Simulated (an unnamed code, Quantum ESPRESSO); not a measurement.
# Gd (Gadolinium): electron-phonon coupling, part 2 of 4

Aim: phonons of metallic Gd (Gadolinium) and how strongly they couple to the electrons.

Quantum ESPRESSO 7.5; DFT PBE, scalar-relativistic, plane waves, PseudoDojo norm-conserving, 4f in core pseudopotentials.

So far. Step 2 (A probe with smearing): No gap opens on this mesh, so smearing is kept; the start stands at -0.66 GPa. Step 4 (Ground state): The cell stands at -0.049 GPa, close enough for phonons. The relaxed cell has a = 3.624, c = 5.705 Å (conventional setting).

### 7. Linear response on the mesh

Linear response treats each wavevector in the unit cell, with no supercell; the 3×3×2 mesh fixes the range of the force constants to be had. The change of the potential is kept for the electron-phonon matrix elements.

File ph.in:

```
phonons
&INPUTPH
  prefix          = 'x'
  outdir          = './tmp'
  fildyn          = 'x.dyn'
  tr2_ph          = 1.0d-18
  alpha_mix(1)    = 0.4
  nmix_ph         = 8
  ldisp           = .true.
  nq1             = 3
  nq2             = 3
  nq3             = 2
  electron_phonon = 'interpolated'
  fildvscf        = 'dvscf'
  el_ph_sigma     = 0.005
  el_ph_nsigma    = 10
/
```

Launch:

```bash
$ OMP_NUM_THREADS=1 mpirun -n 8 ph.x -nk 8 -in ph.in > ph.out
```

Numbers of over 12 decimals in the logs are rounded to 6 here.

The log of the run:

```text
[banners, grids, parts of the stress and lines that vanish by symmetry left out]
[banner, memory and clock lines left out]
Program PHONON v.7.5

[...]
Exchange-correlation= PBE
                           (   1   4   3   4   0   0   0)
[...]
(   6 q-points):
[...]
kinetic-energy cut-off    =      44.0000  Ry
     charge density cut-off    =     176.0000  Ry
     convergence threshold     =      1.0E-18
[...]
Exchange-correlation= PBE
                           (   1   4   3   4   0   0   0)
[...]
q = (   0.0000000   0.0000000   0.0000000 )
     25 Sym.Ops. (with q -> -q+G )
     G cutoff =  209.0776  (  17211 G-vectors)     FFT grid: ( 30, 30, 48)
     number of k points=    76  Marzari-Vanderbilt smearing, width (Ry)=  0.0200
[...]
Mode symmetry, D_6h(6/mmm) point group:
[...]
Representation #   1 mode #   1
[...]
End of self-consistent calculation
     Convergence has been achieved
     Representation #   2 modes #   2   3
[...]
End of self-consistent calculation
     Convergence has been achieved
     Representation #   3 mode #   4
[...]
End of self-consistent calculation
     Convergence has been achieved
     Representation #   4 modes #   5   6
[...]
End of self-consistent calculation
     Convergence has been achieved
[...]
q = (    0.000000000   0.000000000   0.000000000 )
[...]
freq (    1) =      -0.011263 [THz] =      -0.375700 [cm-1]
     freq (    2) =      -0.011263 [THz] =      -0.375700 [cm-1]
     freq (    3) =       0.011478 [THz] =       0.382867 [cm-1]
     freq (    4) =       1.810395 [THz] =      60.388293 [cm-1]
     freq (    5) =       1.810395 [THz] =      60.388293 [cm-1]
     freq (    6) =       3.045074 [THz] =     101.572732 [cm-1]
[...]
Mode symmetry, D_6h(6/mmm) point group:
     freq (   1-   2) =         -0.4  [cm-1]   --> E_1u            I
     freq (   3-   3) =          0.4  [cm-1]   --> A_2u            I
     freq (   4-   5) =         60.4  [cm-1]   --> E_2g            R
     freq (   6-   6) =        101.6  [cm-1]   --> B_1g
[...]
lambda(    1)=  0.0000   gamma=    0.01 GHz
     lambda(    2)=  0.0000   gamma=    0.01 GHz
     lambda(    3)=  0.0000   gamma=    0.01 GHz
     lambda(    4)=  0.2424   gamma=   18.01 GHz
     lambda(    5)=  0.2422   gamma=   18.00 GHz
     lambda(    6)=  0.1428   gamma=   30.02 GHz
[...]
Representation #   1 modes #   1   2
[...]
Convergence has been achieved
     Representation #   2 modes #   3   4   5   6
[...]
Convergence has been achieved
[...]
q = (    0.000000000   0.000000000  -0.317614676 )
[...]
freq (    1) =       1.302085 [THz] =      43.432892 [cm-1]
     freq (    2) =       1.302085 [THz] =      43.432892 [cm-1]
     freq (    3) =       1.302085 [THz] =      43.432892 [cm-1]
     freq (    4) =       1.302085 [THz] =      43.432892 [cm-1]
     freq (    5) =       2.465414 [THz] =      82.237355 [cm-1]
     freq (    6) =       2.465414 [THz] =      82.237355 [cm-1]
[...]
lambda(    1)=  0.0788   gamma=    3.03 GHz
     lambda(    2)=  0.0798   gamma=    3.07 GHz
     lambda(    3)=  0.0799   gamma=    3.07 GHz
     lambda(    4)=  0.0788   gamma=    3.03 GHz
     lambda(    5)=  0.0725   gamma=    9.99 GHz
     lambda(    6)=  0.0733   gamma=   10.10 GHz
[...]
Mode symmetry, C_2v (mm2)  point group:
[...]
Representation #   1 mode #   1
[...]
Convergence has been achieved
     Representation #   2 mode #   2
[...]
Convergence has been achieved
[...]
Convergence has been achieved
[...]
Convergence has been achieved
[...]
Convergence has been achieved
[...]
Convergence has been achieved
[...]
q = (    0.000000000   0.384900179   0.000000000 )
[...]
freq (    1) =       1.384890 [THz] =      46.194958 [cm-1]
     freq (    2) =       1.493922 [THz] =      49.831862 [cm-1]
[...]
Mode symmetry, C_2v (mm2)  point group:
     freq (   1-   1) =         46.2  [cm-1]   --> B_1  D_3  S_3
     freq (   2-   2) =         49.8  [cm-1]   --> B_2  D_4  S_4
     freq (   3-   3) =         84.5  [cm-1]   --> A_1  D_1  S_1
     freq (   4-   4) =         84.7  [cm-1]   --> B_1  D_3  S_3
     freq (   5-   5) =         92.2  [cm-1]   --> A_1  D_1  S_1
     freq (   6-   6) =        101.1  [cm-1]   --> B_2  D_4  S_4
[...]
lambda(    1)=  0.1708   gamma=    7.43 GHz
     lambda(    2)=  0.1330   gamma=    6.73 GHz
[...]
Convergence has been achieved
[...]
Convergence has been achieved
[...]
Convergence has been achieved
[...]
q = (    0.000000000   0.384900179  -0.317614676 )
[...]
Mode symmetry, D_3h (-62m) point group:
[...]
Representation #   1 mode #   1
[...]
Convergence has been achieved
     Representation #   2 mode #   2
[...]
Convergence has been achieved
     Representation #   3 modes #   3   4
[...]
Convergence has been achieved
     Representation #   4 modes #   5   6
[...]
Convergence has been achieved
[...]
q = (    0.333333333   0.577350269   0.000000000 )
[...]
freq (    5) =       2.752187 [THz] =      91.803072 [cm-1]
     freq (    6) =       3.129475 [THz] =     104.388064 [cm-1]
[...]
Mode symmetry, D_3h (-62m) point group:
     freq (   1-   2) =         73.4  [cm-1]   --> E''
     freq (   3-   4) =         75.9  [cm-1]   --> E'
     freq (   5-   5) =         91.8  [cm-1]   --> A'_2
     freq (   6-   6) =        104.4  [cm-1]   --> A'_1
[...]
lambda(    5)=  0.0723   gamma=   12.42 GHz
     lambda(    6)=  0.1012   gamma=   22.47 GHz
[...]
Representation #   1 modes #   1   2
[...]
Convergence has been achieved
     Representation #   2 modes #   3   4
[...]
End of self-consistent calculation
     Convergence has been achieved
     Representation #   3 modes #   5   6
[...]
End of self-consistent calculation
     Convergence has been achieved
[...]
q = (    0.333333333   0.577350269  -0.317614676 )
[...]
freq (    1) =       1.232667 [THz] =      41.117336 [cm-1]
     freq (    2) =       1.232667 [THz] =      41.117336 [cm-1]
     freq (    3) =       2.889597 [THz] =      96.386578 [cm-1]
     freq (    4) =       2.889597 [THz] =      96.386578 [cm-1]
     freq (    5) =       3.000775 [THz] =     100.095096 [cm-1]
     freq (    6) =       3.000775 [THz] =     100.095096 [cm-1]
[...]
lambda(    1)=  0.6759   gamma=   23.28 GHz
     lambda(    2)=  0.6750   gamma=   23.25 GHz
     lambda(    3)=  0.0862   gamma=   16.32 GHz
     lambda(    4)=  0.0861   gamma=   16.30 GHz
     lambda(    5)=  0.0856   gamma=   17.47 GHz
     lambda(    6)=  0.0857   gamma=   17.50 GHz
[...]
1   0.333333333   0.577350269  -0.317614676
          2  -0.333333333  -0.577350269   0.317614676


[key lines of the parts left out:]
the Fermi energy is    10.4794 ev
```

Numbers from this step:

- largest acoustic frequency at the zone centre before the sum rule: -0.38 cm⁻¹
- highest optical zone-centre mode (no LO-TO term): 101.6 cm⁻¹
- lowest optical zone-centre mode: 60.39 cm⁻¹
- lowest mode on the q mesh (acoustic ones at the zone centre apart): 41.12 cm⁻¹

Frequencies (cm⁻¹) at each irreducible wavevector; negative means imaginary. Frequencies by wavevector:

```csv
q (fractions),star,mode 1,mode 2,mode 3,mode 4,mode 5,mode 6
0 0 0,1,-0.38,-0.38,0.38,60.39,60.39,101.6
0 0 -0.5,1,43.43,43.43,43.43,43.43,82.24,82.24
0 0.3333 0,6,46.19,49.83,84.51,84.74,92.18,101.1
0 0.3333 -0.5,6,63.18,63.18,65.97,65.97,100,100
0.3333 0.3333 0,2,73.45,73.45,75.89,75.89,91.8,104.4
0.3333 0.3333 -0.5,2,41.12,41.12,96.39,96.39,100.1,100.1
```

Couplings of single modes at a Gaussian broadening of 0.02 Ry, as ph.x prints them; it sets λ to zero for modes under 20 cm⁻¹. Mode couplings:

```
     q (fractions)  mode  frequency (cm⁻¹)       λ  linewidth γ (GHz)
          0 0 -0.5     1             43.43  0.0788               3.03
          0 0 -0.5     2             43.43  0.0798               3.07
          0 0 -0.5     3             43.43  0.0799               3.07
          0 0 -0.5     4             43.43  0.0788               3.03
          0 0 -0.5     5             82.24  0.0725               9.99
          0 0 -0.5     6             82.24  0.0733               10.1
        0 0.3333 0     1             46.19  0.1708               7.43
        0 0.3333 0     2             49.83   0.133               6.73
        0 0.3333 0     3             84.51  0.1217              17.71
        0 0.3333 0     4             84.74  0.0884              12.93
        0 0.3333 0     5             92.18  0.1333              23.08
        0 0.3333 0     6             101.1   0.079              16.46
     0 0.3333 -0.5     1             63.18  0.1742              14.17
     0 0.3333 -0.5     2             63.18  0.1807              14.69
     0 0.3333 -0.5     3             65.97  0.1263               11.2
     0 0.3333 -0.5     4             65.97   0.137              12.14
     0 0.3333 -0.5     5               100  0.0725              14.79
     0 0.3333 -0.5     6               100  0.0789              16.09
   0.3333 0.3333 0     1             73.45  0.1957              21.51
   0.3333 0.3333 0     2             73.45   0.196              21.55
   0.3333 0.3333 0     3             75.89  0.2108              24.73
   0.3333 0.3333 0     4             75.89  0.2113              24.79
   0.3333 0.3333 0     5              91.8  0.0723              12.42
   0.3333 0.3333 0     6             104.4  0.1012              22.47
0.3333 0.3333 -0.5     1             41.12  0.6759              23.28
0.3333 0.3333 -0.5     2             41.12   0.675              23.25
0.3333 0.3333 -0.5     3             96.39  0.0862              16.32
0.3333 0.3333 -0.5     4             96.39  0.0861               16.3
0.3333 0.3333 -0.5     5             100.1  0.0856              17.47
0.3333 0.3333 -0.5     6             100.1  0.0857               17.5
```

Optical modes; normalised displacements of the dynamical-matrix file. Modes at Γ:

```csv
mode,frequency (cm⁻¹),symmetry
1,60.4,E2g
2,60.4,E2g
3,101.6,B1g
```

Displacements in mode 1 (60.4 cm⁻¹), the largest set to 1:
```
Gd1  0.00 -1.00  0.00
Gd2  0.00  1.00  0.00
```

Displacements in mode 3 (101.6 cm⁻¹), the largest set to 1:
```
Gd1  0.00  0.00 -1.00
Gd2  0.00  0.00  1.00
```

The acoustic modes at Γ come out as far as 0.4 cm⁻¹ from zero, where they should vanish, a small numerical error.

### 8. Force constants in real space

The dynamical matrices of the mesh are Fourier-transformed to force constants in real space.

File q2r.in:

```
&INPUT
  fildyn = 'x.dyn'
  zasr   = 'crystal'
  flfrc  = 'x.fc'
  la2F   = .true.
/
```

Launch:

```bash
$ q2r.x < q2r.in > q2r.out
```

The log of the run:

```text
[banners, grids, parts of the stress and lines that vanish by symmetry left out]
[banner, memory and clock lines left out]
Program Q2R v.7.5

  reading grid info from file x.dyn0

  reading force constants from file x.dyn1
  Dielectric Tensor not found
  nqs=            1
 q=   0.00000000  0.00000000  0.00000000
  reading force constants from file x.dyn2
  nqs=            1
 q=   0.00000000  0.00000000 -0.31761468
  reading force constants from file x.dyn3
  nqs=            6
[...]
reading force constants from file x.dyn4
  nqs=            6
[...]
reading force constants from file x.dyn5
  nqs=            2
[...]
reading force constants from file x.dyn6
  nqs=            2
 q=   0.33333333  0.57735027 -0.31761468
 q=  -0.33333333 -0.57735027  0.31761468

      q-space grid ok, #points =   18

      fft-check success (sum of imaginary terms < 10^-12)

   Preparing gamma for a2F

 Broadening =      0.005
      q-space grid ok, #points =   18

      fft-check success (sum of imaginary terms < 10^-12)

 Broadening =      0.010
[...]
Broadening =      0.045
      q-space grid ok, #points =   18

      fft-check success (sum of imaginary terms < 10^-12)

 Broadening =      0.050
      q-space grid ok, #points =   18

      fft-check success (sum of imaginary terms < 10^-12)
```

### 9. Interpolated phonon bands

From the force constants any wavevector is cheap; points of the mesh come back as solved, but for the sum rule and, in polar crystals, the LO-TO term at Γ; the rest is interpolation.

File matdyn.in:

```
&INPUT
  asr              = 'crystal'
  flfrc            = 'x.fc'
  flfrq            = 'x.freq'
  flvec            = 'x.modes'
  q_in_band_form   = .true.
  q_in_cryst_coord = .true.
/
12
  0.0000000   0.0000000   0.0000000  12  ! GAMMA
  0.5000000  -0.0000000   0.0000000  12  ! M
  0.3333333   0.3333333   0.0000000  12  ! K
  0.0000000   0.0000000   0.0000000  12  ! GAMMA
  0.0000000   0.0000000   0.5000000  12  ! A
  0.5000000  -0.0000000   0.5000000  12  ! L
  0.3333333   0.3333333   0.5000000  12  ! H
  0.0000000   0.0000000   0.5000000   1  ! A
  0.5000000  -0.0000000   0.5000000  12  ! L
  0.5000000  -0.0000000   0.0000000   1  ! M
  0.3333333   0.3333333   0.5000000  12  ! H
  0.3333333   0.3333333   0.0000000   1  ! K
```

Launch:

```bash
$ matdyn.x -in matdyn.in > matdyn.out
```

The log of the run:

```text
[banner, memory and clock lines left out]
Program MATDYN v.7.5

 mass for atomic type   1 not given; uses mass from file x.fc
 Norm of the difference between old and new effective charges:    0.000000

 Norm of the difference between old and new force-constants:   6.95513e-07

     Message from routine matdyn:
     Z* not found in file x.fc, TO-LO splitting at q=0 will be absent!
     Message from routine matdyn:
     Z* not found in file x.fc, TO-LO splitting at q=0 will be absent!

Note: The following floating-point exceptions are signalling: IEEE_UNDERFLOW_FLAG
```

This step gave:

* lowest frequency on the path: 0 cm⁻¹
* mean frequency: 74.8 cm⁻¹
* Debye temperature (second moment): 144 K
* logarithmic mean frequency: 71.3 cm⁻¹

Matdyn.x, sum rule crystal. The phonon branches at the labelled points (cm⁻¹):

```csv
point,branch 1,branch 2,branch 3,branch 4,branch 5,branch 6
Γ,0,0,0,60,60,102
halfway,40,43,70,78,84,103
M,50,55,91,97,98,98
halfway,59,62,84,90,95,102
K,73,73,76,76,92,104
halfway,47,55,63,86,88,101
Γ,0,0,0,60,60,102
halfway,24,24,48,56,56,98
A,43,43,43,43,82,82
halfway,60,60,63,63,91,91
L,62,62,70,70,108,108
halfway,49,49,85,85,106,106
H,41,41,96,96,100,100
halfway,55,55,73,73,94,94
A,43,43,43,43,82,82
jump to L,62,62,70,70,108,108
halfway,54,56,81,85,102,108
M,50,55,91,97,98,98
jump to H,41,41,96,96,100,100
halfway,53,53,93,93,93,102
K,73,73,76,76,92,104
```

The phonon branches as a text plot (rows in cm⁻¹):

```
    107 |                                *****           **
    102 |******   ******  ******        *     *****       **  ***
     98 |      ****     **      *      *       *           ***
     93 |     **  ********       *    *       *    *        *****
     89 |    * *****   * *                   *  **  *      *   *
     84 |     *    *              ****      *     *  **** *
     80 |   **      * *   *       *                      **     *
     75 |  **        **    *               *
     70 |  *        *  **   *            **        *     *      *
     66 | *        ** * **              *           *
     61 |** *      *     *   *** *    *****          *   *     *
     57 |        **    ** *     *    *     *       **    ** *
     52 |      ***       * *     *  **      *        *    **
     48 |  * ****         *     * * *        *   **   *     * *
     43 |    *            * *      *          ***      **    *
     39 |   *              *      *
     34 |   *              *
     30 |  *                *    *
     25 | *                    **
     20 |
     16 | *                  *
     11 |*                   * *
      7 |*
      2 |                     *
         Γ      M    K        Γ   A       L    H       A|L M|H  K
```

Lowest modes at the softest wavevector of the mesh; phase exp(i q.(R + tau)). Modes at q = (0.333, 0.333, 0.500):

```
mode  frequency (cm⁻¹)
   1              41.1
   2              41.1
   3              96.4
   4              96.4
   5             100.1
   6             100.1
```

Displacements in mode 1 (41.1 cm⁻¹), the largest set to 1, in the home cell (x, y, z of the real part, then of the imaginary part):
```
Gd1  0.00  0.00 -1.00  0.00  0.00  0.00
Gd2 -0.65  0.37  0.00  0.37  0.65  0.00
```

Displacements in mode 3 (96.4 cm⁻¹), the largest set to 1, in the home cell (x, y, z of the real part, then of the imaginary part):
```
Gd1 -0.26 -0.97  0.00 -0.97  0.26  0.00
Gd2  0.00  0.00  0.00  0.00  0.00  0.00
```

Force constants by pair (phonopy on the run's constants); pairs near half the supercell's span include their periodic images. Pair force constants, by row:

| atom | neighbour | distance (Å) | third of the trace (eV/Å²) | along the pair's line (eV/Å²) |
| --- | --- | --- | --- | --- |
| Gd1 | itself | 0 | 3.492 | – |
| Gd1 | Gd | 3.538 | -0.3144 | -0.9928 |
| Gd1 | Gd | 3.624 | -0.2407 | -0.6987 |
| Gd1 | Gd | 5.064 | 0.0758 | 0.1323 |
| Gd1 | Gd | 5.705 | 0.0082 | -0.0183 |
| Gd1 | Gd | 6.227 | -0.0442 | -0.076 |
| Gd1 | Gd | 6.277 | -0.0919 | -0.1051 |
| Gd1 | Gd | 6.759 | -0.0166 | -0.0164 |
| Gd2 | itself | 0 | 3.492 | – |
| Gd2 | Gd | 3.538 | -0.3144 | -0.9928 |
| Gd2 | Gd | 3.624 | -0.2407 | -0.6987 |
| Gd2 | Gd | 5.064 | 0.0758 | 0.1323 |
| Gd2 | Gd | 5.705 | 0.0082 | -0.0183 |
| Gd2 | Gd | 6.227 | -0.0442 | -0.076 |
| Gd2 | Gd | 6.277 | -0.0919 | -0.1051 |
| Gd2 | Gd | 6.759 | -0.0166 | -0.0164 |

Harmonic mean-square displacement, third of the trace. Mean-square displacements:

```csv
T (K),Gd1 U_eq (Å²),Gd2 U_eq (Å²)
0,0.00159,0.00159
100,0.00409,0.00409
300,0.01159,0.01159
600,0.02304,0.02304
```

Mode patterns, pair constants, displacements and means over the zone were worked out by phonopy from the force constants of q2r.x.

All branches are real along the path.

(Part 2 of 4 ends here.)

[Host names and launcher messages were left out of these logs when they were recorded.]

[Logs are printed without paths, hosts, clocks, repeated set-up lines and the standing remarks that a program may print on its own settings, such as how far it seeks lower states.]

[Hosts, paths, dates, database ids (printed as entryN), source tags and the programs' standing remarks are cut or masked in the printed files.]
